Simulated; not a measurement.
# Zn_i (4-fold void) in ZnP2O6 (C2/c): charge-transition levels and formation energies

Aim: at which Fermi levels does Zn_i (4-fold void) in ZnP2O6 (C2/c) change its charge? The model is a cell of 72 host atoms with 1 Zn put in.

Calculated with an electronic-structure code; place-levels on PBEsol runs: charge-transition levels and formation energies with image-charge correction and potential alignment at the atomic sites.

This is a report of a sequence of runs, with most program output left out.

## Step 1: The structure

The cell holds 73 atoms: 9 Zn, 16 P and 48 O. Cell: a = 10.196 Å, b = 9.464 Å, c = 13.214 Å, α = 50.2°, β = 61.9°, γ = 84.4°. It derives from ZnP2O6 (space group C2/c). Nearest the centre at fractional (0.968, 0.282, 0.218): Zn73 at 0.00 Å, O63 at 2.28 Å, O59 at 2.28 Å, O35 at 2.29 Å, O37 at 2.29 Å, O47 at 2.57 Å, O41 at 2.57 Å, P19 at 2.82 Å.

Screening for the image-charge correction: ε∞ = (2.92, 3.00, 2.95), ε0 = principal values (6.01, 7.97, 7.97), from a response run on this crystal (DFPT, PBEsol) at that run's own cell.

The cell's shortest repeat is 9.5 Å.

## Step 2: Charge states

Levels follow from differences of total energies between charge states, each relaxed by itself.

Random displacements of about 0.05 Å break the site symmetry at the start, so that the relaxation can reach a distorted minimum if there is one. Forces are taken at one point at (¼, ¼, ¼). The cell holds 1 electron more than the neutral one, with a uniform background that keeps it neutral on the whole. The electron count is odd, so at least one spin is unpaired; this run locks the moment at 1 μB.

The sampling was tested on the host first: at the k-points planned (1x1x1 shifted 0.25 0.25 0.25) its energy lies 0.001 eV an atom from the dense-mesh value, under the bound of 0.02 eV set for this test; that bounds the host's error, not the defect's.

One state's input; the others differ in charge, spin, start and seed, and in occupations where the table says so.

qm1_M1.relax/input.yaml reads:

```yaml
crystal:
  lattice:
    - [-1.57311879, 8.88955154, 4.73855647]
    - [8.20324943, 0.0, 4.7203215]
    - [9.77636822, 8.88955154, -0.01823498]
  atoms:
    - { symbol: Zn, position: [0.18413438, 0.06586562, 0.43413438] }
    - { symbol: Zn, position: [0.18413438, 0.06586562, 0.93413438] }
[... 2 atom lines left out ...]
    - { symbol: Zn, position: [0.31586562, 0.43413438, 0.06586562] }
[... 2 atom lines left out ...]
    - { symbol: Zn, position: [0.81586562, 0.93413438, 0.56586562] }
    - { symbol: P, position: [0.21996012, 0.02428816, 0.1899619] }
[... 1 atom line left out ...]
    - { symbol: P, position: [0.71996012, 0.52428816, 0.1899619] }
[... 3 atom lines left out ...]
    - { symbol: P, position: [0.9399619, 0.31578982, 0.46996012] }
    - { symbol: P, position: [0.9399619, 0.31578982, 0.96996012] }
[... 2 atom lines left out ...]
    - { symbol: P, position: [0.78003988, 0.97571184, 0.3100381] }
[... 1 atom line left out ...]
    - { symbol: P, position: [0.0600381, 0.68421018, 0.03003988] }
[... 3 atom lines left out ...]
    - { symbol: O, position: [0.14922367, 0.0433204, 0.10707653] }
[... 5 atom lines left out ...]
    - { symbol: O, position: [0.85707653, 0.45037941, 0.39922367] }
[... 2 atom lines left out ...]
    - { symbol: O, position: [0.35077633, 0.4566796, 0.89292347] }
    - { symbol: O, position: [0.85077633, 0.9566796, 0.39292347] }
[... 1 atom line left out ...]
    - { symbol: O, position: [0.14292347, 0.54962059, 0.10077633] }
[... 3 atom lines left out ...]
    - { symbol: O, position: [0.19737734, 0.14712822, 0.22947684] }
[... 5 atom lines left out ...]
    - { symbol: O, position: [0.97947684, 0.1760176, 0.44737734] }
[... 2 atom lines left out ...]
    - { symbol: O, position: [0.09663666, 0.44198595, 0.90989306] }
[... 4 atom lines left out ...]
    - { symbol: O, position: [0.65989306, 0.30148433, 0.34663666] }
[... 3 atom lines left out ...]
    - { symbol: O, position: [0.90336334, 0.55801405, 0.09010694] }
[... 3 atom lines left out ...]
    - { symbol: O, position: [0.84010694, 0.19851567, 0.15336334] }
[... 9 atom lines left out ...]
    - { symbol: Zn, position: [0.968488, 0.281512, 0.218488] }
  host:
    repeats: [1, 1, 1]
    atoms:
      - { symbol: Zn, position: [0.18413438, 0.06586562, 0.43413438] }
      - { symbol: Zn, position: [0.18413438, 0.06586562, 0.93413438] }
      # ... 70 more atoms of the perfect host
total_charge: -1
basis:
  ecutwfc: 420
  xc_grid: 2
hamiltonian:
  xc: pbesol
kpoints:
  mp_grid: { grid: [1, 1, 1], shift: [0.25, 0.25, 0.25] }
magnetization:
  spin_polarized: true
  initial_magnetization: 1
  spin_locking: { lock_magnetization: hard }
scf:
  occupations: { method: fixed }
  max_iter: 100
output:
  forces: true
  charged_corrections:
    epsilon: [2.92, 3.0, 2.95]
    static_epsilon: [[6.07, 0.0, -0.33], [0.0, 7.97, 0.0], [-0.33, 0.0, 7.91]]
    defect_position: [0.968488, 0.281512, 0.218488]
relax:
  f_tol: 0.02
  max_steps: 80
  random_displacement: { amplitude: 0.05, seed: 282 }
checkpoint:
  write: "../qm1_M1.relax.run"
  compress: false
  write_wavefunctions: true
  write_every: 100000
```

Started as:

```sh
$ dft run input.yaml --threads 4 --pin off --max-ram 7536MiB --backend cpu --events-out ev --progress --plain --runs-dir out
```

The relaxed structure is kept and the sampling changed to a 2×2×2 shifted mesh.

The run of this state that the levels use, under PBEsol:

qm1_M1.point/input.yaml reads:

```yaml
crystal:
  checkpoint: "../qm1_M1.relax.run"
  host: checkpoint
total_charge: -1
basis:
  ecutwfc: 420
  xc_grid: 2
hamiltonian:
  xc: pbesol
kpoints:
  mp_grid: { grid: [2, 2, 2], shift: [0.5, 0.5, 0.5] }
magnetization:
  spin_polarized: true
  initial_magnetization: 1
  spin_locking: { lock_magnetization: hard }
scf:
  occupations: { method: fermi_dirac, width: 0.01 }
  max_iter: 100
output:
  forces: true
  eigenvalues: true
  charged_corrections:
    epsilon: [2.92, 3.0, 2.95]
    static_epsilon: [[6.07, 0.0, -0.33], [0.0, 7.97, 0.0], [-0.33, 0.0, 7.91]]
    defect_position: [0.968488, 0.281512, 0.218488]
  eigenstates: { localisation: true }
  populations: true
  efg: {}
checkpoint:
  read: "../qm1_M1.relax.run"
  write: "../qm1_M1.point.run"
  compress: false
  write_wavefunctions: false
  write_every: 100000
```

Relaxations under PBEsol at one point at (¼, ¼, ¼); times on 4 threads of Intel Xeon Platinum 8259CL at 2.50GHz (Skylake/Cascade Lake), shared host:

```tsv
charge	moment (μB)	occupations	outcome	steps	largest displacement against the far atoms (Å)	time
−1	1	fixed	converged	21	0.65	8 min
0	0	fixed	converged	20	0.59	3.8 min
+1	1	fixed	converged	8	0.52	3.3 min
+2	0	fixed	converged	8	0.67	1.9 min
```

Single points under PBEsol at a 2×2×2 shifted mesh; times on 4 threads of Intel Xeon Platinum 8259CL at 2.50GHz (Skylake/Cascade Lake), shared host:

```tsv
charge	moment (μB)	occupations	outcome	time
−1	1	fermi-dirac	converged	3.2 min
0	0	fermi-dirac	converged	86 s
+1	1	fermi-dirac	converged	3.8 min
+2	0	fermi-dirac	converged	78 s
```

Distances (Å) from Zn73 to the nearest atoms after relaxation with PBEsol:

```tsv
charge	moment (μB)	1.	2.	3.	4.	5.	6.
−1	1	O 2.23	O 2.32	Zn 2.37	O 2.48	O 2.65	O 2.74
0	0	O 2.25	O 2.35	Zn 2.40	O 2.48	O 2.63	O 2.71
+1	1	O 2.16	O 2.16	O 2.23	O 2.23	O 2.77	O 2.77
+2	0	O 1.95	O 1.95	O 2.00	O 2.00	O 2.93	O 2.93
```

## Step 3: Placing the levels, PBEsol

A charged cell interacts with its images and the background, and its potential has another zero than the host's. place-levels removes the first by a point-charge model, screened by the static dielectric constant since the ions have relaxed around the charge, and the second by comparing potentials at atoms far from the defect.

The host is a run of the defect-free crystal in the same cutoffs, grids and k-points, so that basis and sampling errors cancel in part in the differences. Its band edges come from a run of the primitive cell that searches the zone for them. The host is run in a cell of 36 atoms on a matching mesh. Chemical potentials are energies per atom of Zn (hcp), run with the same functional and cutoff.

levels.point.yaml reads:

```yaml
host:
  run: host.point.run
  levels_from: { run: edges.point.run }
states: [qm1_M1.point.run, q0.point.run, qp1_M1.point.run, qp2.point.run]
geometry_from:
  qm1_M1.point.run: qm1_M1.relax.run
  q0.point.run: q0.relax.run
  qp1_M1.point.run: qp1_M1.relax.run
  qp2.point.run: qp2.relax.run
  host.point.run: host.relax.run
chemical_potentials:
  Zn:
    energy: -3280.903852
    dataset: "<sha256 of the dataset>"
epsilon: [2.92, 3.0, 2.95]
static_epsilon:
  - [6.07, 0.0, -0.33]
  - [0.0, 7.97, 0.0]
  - [-0.33, 0.0, 7.91]
vertical:
  - { from: qm1_M1.point.run, to: qm1_M1.point_neutral.run }
  - { from: qp1_M1.point.run, to: qp1_M1.point_neutral.run }
  - { from: qp2.point.run, to: qp2.point_neutral.run }
```

Started as:

```sh
$ dft place-levels levels.point.yaml -- --threads 4 --pin off --max-ram 7536MiB
```

The job ended after 0.79 s (4 threads of Intel Xeon Platinum 8259CL at 2.50GHz (Skylake/Cascade Lake), shared host).

Under PBEsol the gap is 4.82 eV, (+2/+1) 3.70, (+1/0) 3.69, (0/−1) 4.87 (outside the gap) (with band filling) eV; the steps are inverted, so the lowest state changes at (+2/0) 3.70 eV.

Levels between the charges placed, in eV above the valence top:

```tsv
	gap (eV)	(+2/+1)	(+1/0)	(0/−1)
PBEsol	4.82	3.70	3.69	4.87
```

Corrections by state:

```tsv
charge	moment (μB)	image terms and alignment (eV)	band filling (eV)	ε used	over the lowest of its charge, as the program ranks them, band filling apart (eV)
+2	0.0	1.478	-	principal values (6.01, 7.97, 7.97)	0.000
+1	1.0	0.500	-	principal values (6.01, 7.97, 7.97)	0.000
0	0.0	0.000	-	-	0.000
−1	1.0	-0.114	-0.812	principal values (6.01, 7.97, 7.97)	0.000
```

The charged structures listed were also run neutral, and place-levels reads from each pair, by the potential or the spins, how wide the charge is by which they differ; that can be the carrier of either run.

```tsv
charge	rms radius (Å)	spread where it is widest against the cell (Å)	wide from (Å)	reading
+2	3.9	2.19	1.20	wide
+1	2.5	1.54	1.20	wide
−1	5.1	2.89	1.20	wide
```

The neutral runs of these pairs need not share the spin of the lowest neutral state, and very wide values only mean spread over the cell.

From the program's caveats on the states, each cut to its opening words:

- charge +2: it parts from the run at its places by a charge that spreads by about 2.2 Å along one vector (1.2 Å or more is wide), by its potential at epsilon [2.92, 3, [...]
- charge +2: its displacements don't fall off away from the defect: farther atoms stand 0.041 Å off the host's places
- charge +1 (1 μB): it parts from the run at its places by a charge that spreads by about 1.5 Å along one vector (1.2 Å or more is wide), by the spins about the atoms, where the [...]
- charge +1 (1 μB): its displacements don't fall off away from the defect: farther atoms stand 0.035 Å off the host's places
- charge 0: its displacements don't fall off away from the defect: farther atoms stand 0.077 Å off the host's places
- charge −1 (1 μB): it parts from the run at its places by a charge that spreads by about 2.9 Å along one vector (1.2 Å or more is wide), by its potential at epsilon [2.92, 3, [...]
- charge −1 (1 μB): a band-filling correction moves a carrier to the host's band edge, which changes its energy by -0.812 eV
- charge −1 (1 μB): its displacements don't fall off away from the defect: farther atoms stand 0.086 Å off the host's places
- charge −1 (1 μB): its moments are held at its close (magnetization.spin_locking), by a field of 0.172 eV a Bohr magneton, and its energy and levels are of the state that this [...]

Chemical potentials of the elements' reference phases, run alike. Formation energies (elemental references), with the Fermi level at the valence top and at the conduction bottom (gap 4.82 eV):

```tsv
charge	at valence top (eV)	at conduction bottom (eV)	correction included (eV)
+2	-3.89	5.75	1.48
+1	-0.19	4.63	0.50
0	3.50	3.50	0.00
−1	8.36	3.54	-0.93
```

(Fermi level (eV), lowest formation energy (eV)): (0.00, -3.89), (0.44, -3.02), (0.88, -2.14), (1.31, -1.27), (1.75, -0.39), (2.19, 0.49), (2.63, 1.37), (3.07, 2.25), (3.51, 3.12), (3.95, 3.50), (4.39, 3.50), (4.82, 3.50)

## Step 4: The same at the relaxations' own k-points

The relaxations' own energies give the levels at their sampling, for comparison.

levels.relax_mesh.yaml reads:

```yaml
host:
  run: host.relax.run
  levels_from: { run: edges.relax.run }
states: [qm1_M1.relax.run, q0.relax.run, qp1_M1.relax.run, qp2.relax.run]
chemical_potentials:
  Zn:
    energy: -3280.903852
    dataset: "<sha256 of the dataset>"
```

Started as:

```sh
$ dft place-levels levels.relax_mesh.yaml -- --threads 4 --pin off --max-ram 7536MiB
```

Wall time 0.26 s (4 threads).

Levels between neighbouring charges, in eV above the valence top:

```tsv
	gap (eV)	(+2/+1)	(+1/0)	(0/−1)
one point at (¼, ¼, ¼)	4.82	3.68	3.68	4.87
a 2×2×2 shifted mesh	4.82	3.70	3.69	4.87
```

Going from one point at (¼, ¼, ¼) to a 2×2×2 shifted mesh moves the levels that carry no band-filling term by up to 0.02 eV and formation energies against the elements by up to 0.04 eV; band-filling terms, which differ between samplings, are in these energies.

## Step 5: Levels against the band edges, LDA

LDA on the same structure is run to see how far the result rests on the functional, though not on the errors that semilocal functionals share; the sampling changes too, to one point at (¼, ¼, ¼), so differences hold both changes.

qm1_M1.lda/input.yaml, as its differences from qm1_M1.point/input.yaml of step 2:

```diff
@@ -8,5 +8,5 @@
 hamiltonian:
-  xc: pbesol
+  xc: lda
 kpoints:
-  mp_grid: { grid: [2, 2, 2], shift: [0.5, 0.5, 0.5] }
+  mp_grid: { grid: [1, 1, 1], shift: [0.25, 0.25, 0.25] }
 magnetization:
@@ -29,4 +29,3 @@
 checkpoint:
-  read: "../qm1_M1.relax.run"
-  write: "../qm1_M1.point.run"
+  write: "../qm1_M1.lda.run"
   compress: false
```

Run time: 61 s. Hardware: 4 threads; peak memory 2.8 GiB; 3.8 min of CPU time.

levels.lda.yaml reads:

```yaml
host:
  run: host.lda.run
  levels_from: { run: edges.lda.run }
states: [qm1_M1.lda.run, q0.lda.run, qp1_M1.lda.run, qp2.lda.run]
geometry_from:
  qm1_M1.lda.run: qm1_M1.relax.run
  q0.lda.run: q0.relax.run
  qp1_M1.lda.run: qp1_M1.relax.run
  qp2.lda.run: qp2.relax.run
  host.lda.run: host.relax.run
chemical_potentials:
  Zn:
    energy: -3246.255129
    dataset: "<sha256 of the dataset>"
```

Started as:

```sh
$ dft place-levels levels.lda.yaml -- --threads 4 --pin off --max-ram 7536MiB
```

Elapsed: 0.49 s, on 4 threads.

Under LDA the gap is 4.79 eV, (+2/+1) 3.77, (+1/0) 3.67, (0/−1) 4.93 (outside the gap) (with band filling) eV; the steps are inverted, so the lowest state changes at (+2/0) 3.72 eV.

## Step 6: Side by side

Levels between neighbouring charges, in eV above each run's own valence top:

```tsv
	gap (eV)	(+2/+1)	(+1/0)	(0/−1)	CPU time a state at this stage (restarts are quicker than cold starts)
PBEsol, 2×2×2 shifted mesh	4.82	3.70	3.69	4.87	8.6 min
LDA on PBEsol structures, (¼, ¼, ¼)	4.79	3.77	3.67	4.93	2.6 min
```

## Step 7: Summary of results

```yaml
gap_of_the_host: 4.82 eV (PBEsol)
level_plus_2_plus_1: 3.70 eV above the valence top, not a change between lowest states
level_plus_1_over_0: 3.69 eV above the valence top, not a change between lowest states
level_0_minus_1: 4.87 eV above the valence top, past the conduction bottom (5.68 eV above the valence top without the band-filling term)
level_plus_2_over_0: 3.70 eV above the valence top
lowest_of_the_charges_placed_just_above_the_valence_top_0p02_ev: +2
lowest_of_the_charges_placed_just_below_the_conduction_bottom_0p02_ev: 0
lowest_formation_energy_at_mid_gap_of_the_charges_run_elemental_references: 0.93 eV
```

What this shows: Of the charges placed (−1, 0, +1 and +2), the lowest changes at 3.70 eV (+2/0) above the valence top, in a gap of 4.82 eV. (+2/0) passes over charge +1, which lies 0.00 eV above the two there; a lower structure or spin state of it, if missed, would change that. Charges above +2 were not placed, so these runs say nothing of levels that involve them. States placed: +2 at 0 μB; +1 at 1 μB; 0 at 0 μB; −1 at 1 μB. Other spin states or structures, where not listed, weren't placed. The program finds carriers beyond a band edge of the host and adds a band-filling term at charge −1 (-0.81 eV); steps to such a charge show no bound level, and a defect level inside a band would be read the same way. Going from one point at (¼, ¼, ¼) to a 2×2×2 shifted mesh moves the levels that carry no band-filling term by up to 0.02 eV and formation energies against the elements by up to 0.04 eV; band-filling terms, which differ between samplings, are in these energies. Limits: PBEsol makes the gap too small and tends to spread out bound carriers; where a gas molecule sets a chemical potential or the host's formation energy, its binding is uncorrected; force components of up to 0.11 eV/Å remain in a run at the final settings.

[Logs are printed without paths, hosts, clocks, repeated set-up lines and the standing remarks that a program may print on its own settings, such as how far it seeks lower states.]

[Hosts, paths, dates, database ids (printed as entryN), source tags and the programs' standing remarks are cut or masked in the printed files.]

[Where a table of states has a column of steps, it counts the stored structures, which are thinned; the runs took as many ionic steps or more.]

[A defect's name tells the site on which it was built; relaxed atoms can leave that site.]

[For some hosts the program warned that the k-mesh of the response run may be too coarse for force constants and the static dielectric constant; such warnings are not shown here.]
